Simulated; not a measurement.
## Al: decay constant κ against energy, fitted and tested on a withheld row

System: Al, 3 Al in the cell, space group Fm-3m. Built on the (2 1 0) plane. Cell as run: a = 4.958, b = 4.048, c = 2.862 Å, angles 90.0, 106.8, 65.9°, 3 atoms. From the study “Al (Fm-3m): ballistic conductance”.

Method: plane-wave DFT, PBE, PAW files; ballistic transport by layer matching (Landauer), zero bias. Settings shared by all rows: cutoff 420 eV, 11×11×14 k-mesh, Methfessel-Paxton occupations, smearing width 0.1 eV, plane (2, 1, 0) Miller indices of the conventional cell, current along its normal, least span asked of the mesh across the current 80 Å. The program's warnings: symmetry narrowed by mesh.

Slowest decaying state at some of the energies solved, at one transverse wavevector; energies from the Fermi level. k parallel (0, 0); listed up to 1.500000 Å⁻¹.

Computed values, one withheld:

```
energy (eV)  decay constant κ (Å⁻¹)
      -0.27                       ?
     -0.234                 0.06474
     -0.198                 0.06423
     -0.126                 0.06215
      -0.09                 0.06052
     -0.054                 0.05845
     -0.018                 0.05584
      0.054                 0.04853
       0.09                 0.04332
      0.126                 0.03635
```

Q: Choose a law, fit it, and give the withheld decay constant κ (energy = -0.27 eV).

**Law.** In the two-band (Franz) model the evanescent state joins a valence and a conduction edge, with κ² ∝ (E − E_v)(E_c − E), a parabola in energy. In symbols, κ² = c0 + c1 E + c2 E², with decay constant κ in Å⁻¹.

**Fit.** Least squares on 9 rows gives c0 = 0.0029355, c1 = -0.0100509 and c2 = -0.0202792.

```
energy (eV)       κ²  computed       fit  computed − fit
     -0.234  0.00419   0.06474  0.064630        0.000110
     -0.198  0.00413   0.06423  0.064269       -0.000039
     -0.126  0.00386   0.06215  0.062289       -0.000139
      -0.09  0.00366   0.06052  0.060629       -0.000109
     -0.054  0.00342   0.05845  0.058473       -0.000023
     -0.018  0.00312   0.05584  0.055766        0.000074
      0.054  0.00236   0.04853  0.048308        0.000222
       0.09  0.00188   0.04332  0.043205        0.000115
      0.126  0.00132   0.03635  0.036703       -0.000353
```

The parabola vanishes at -0.702 and 0.206 eV, the two band edges that this loop joins in the model, and peaks at -0.248 eV with κ = 0.0647 Å⁻¹.

**Prediction.** At energy = -0.27 eV, the fit gives κ² = 0.00417, so the law predicts 0.064582 Å⁻¹. The computed value is 0.06494 Å⁻¹, 0.000358 above the prediction (0.6 % of it). The row lies beyond the fitted rows, so this is an extrapolation.

Run time: 3.3 min on 4 threads of Arm Neoverse V1, shared host (SCF and transmission, PBE, Al, 3 atoms, k-mesh 11×11×14, cutoff 420 eV).

[Logs are printed without paths, hosts, clocks, repeated set-up lines and the standing remarks that a program may print on its own settings, such as how far it seeks lower states.]

[Hosts, paths, dates, database ids (printed as entryN), source tags and the programs' standing remarks are cut or masked in the printed files.]
